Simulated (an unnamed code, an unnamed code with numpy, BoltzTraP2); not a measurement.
# Cs2Se: electron mobility, acoustic against temperature, fitted and tested on a withheld row

System: Cs2Se, 2 Cs and 1 Se in the cell, space group P-3m1. Cell as run: a = 5.347, b = 5.347, c = 5.231 Å, angles 90.0, 90.0, 120.0°, 3 atoms. From the study “What limits the mobility in Cs2Se”.

Method: DFT LDA, scalar-relativistic, plane waves, PAW (unnamed code). Settings shared by all rows: cutoff 420 eV. The relaxation-time mobilities include in-scattering, computed again from the inputs after a first pass without it. The continuum model cannot tell whether a carrier traps itself on a few atoms, as holes do in many halides and oxides. Two models stand side by side: the polaron model dresses the carrier and counts polar modes alone, while the relaxation-time model keeps the bare mass and adds acoustic and impurity scattering, so their mobilities need not agree. Hellwarth's formula also reads low where kT is well under the phonon energy, by about 3kT/2ħω. These are closed-form models on parabolic, isotropic bands, good for trends.

Models at n = N_ionised = 1e16 cm^-3; no intervalley or optical deformation scattering.

Results; the value marked ? is withheld:

```csv
temperature (K),"electron mobility, acoustic (cm²/Vs)"
100,16300
150,8890
200,5770
300,?
400,2040
500,1460
700,882
```

Q: Fit the rows given and predict the electron mobility, acoustic at temperature = 300 K.

**Law.** Phonon-limited mobilities often follow a power of the temperature over a limited range, a straight line of ln μ against ln T. Only rows from 200 K up are used. In symbols, ln μ = c0 + c1 ln T, with electron mobility, acoustic in cm²/Vs.

**Fit.** Least squares on 4 rows: the means are 6.01388 for ln T and 7.58737 for ln μ; the sums about the means are Sxx = 0.841449 and Sxy = -1.26159. So c1 = Sxy/Sxx = -1.4993 and c0 = 7.58737 − c1 × 6.01388 = 16.604.

```csv
temperature (K),ln T,ln μ,computed,fit,computed − fit
200,5.2983,8.6604,5770,5769.0,1.0
400,5.9915,7.6207,2040,2040.5,-0.5
500,6.2146,7.2862,1460,1460.4,-0.4
700,6.5511,6.7822,882,881.8,0.2
```

The exponent is c1 = -1.5, so μ goes as T^-1.5 over this range. This recovers the T^(−3/2) law that the deformation-potential formula has built in.

**Prediction.** At temperature = 300 K, ln T = 5.7038, the fit gives ln μ = 8.0523, so the law predicts 3141.0 cm²/Vs. The computed value is 3140 cm²/Vs, 1.0 below the prediction (under 0.1 % of it). The row lies between fitted rows, so this is an interpolation.

Wall times in the study that this comes from, which may hold more runs than are used here (LDA, Cs2Se, 3 atoms), all on 2 threads of Arm Neoverse V1, shared host:

| program | run | k-mesh | cutoff | dense mesh | runs | wall time |
| --- | --- | --- | --- | --- | --- | --- |
| unnamed code | SCF | 6×6×4 | 420 eV | – | 2 | 3 to 36 s each |
| unnamed code | cell relaxation | 6×6×4 | 420 eV | – | 1 | 29 s |
| unnamed code | cell relaxation | 6×6×6 | 420 eV | – | 2 | 6.6 to 7.1 s each |
| unnamed code | SCF, dense-mesh levels and bands, from a saved state | 6×6×6 | 420 eV | 12×12×12 | 1 | 15 s |
| unnamed code | SCF and states at listed k-points, from a saved state | 6×6×6 | 420 eV | – | 1 | 14 s |
| BoltzTraP2 | BoltzTraP2 interpolation and integration | – | – | 12×12×12 | 1 | 4.3 s |
| unnamed code | relaxation of atoms and states at listed k-points | 6×6×4 | 420 eV | – | 6 | 7.1 to 13 s each |
| unnamed code | relaxation of atoms | 6×6×4 | 420 eV | – | 1 | 15 s |
| unnamed code | DFPT phonons | 6×6×6 | 420 eV | – | 1 | 2.1 min |

[Launcher and loader lines and one remark on files are left out of these logs.]

[Logs are printed without paths, hosts, clocks, repeated set-up lines and the standing remarks that a program may print on its own settings, such as how far it seeks lower states.]

[Hosts, paths, dates, database ids (printed as entryN), source tags and the programs' standing remarks are cut or masked in the printed files.]
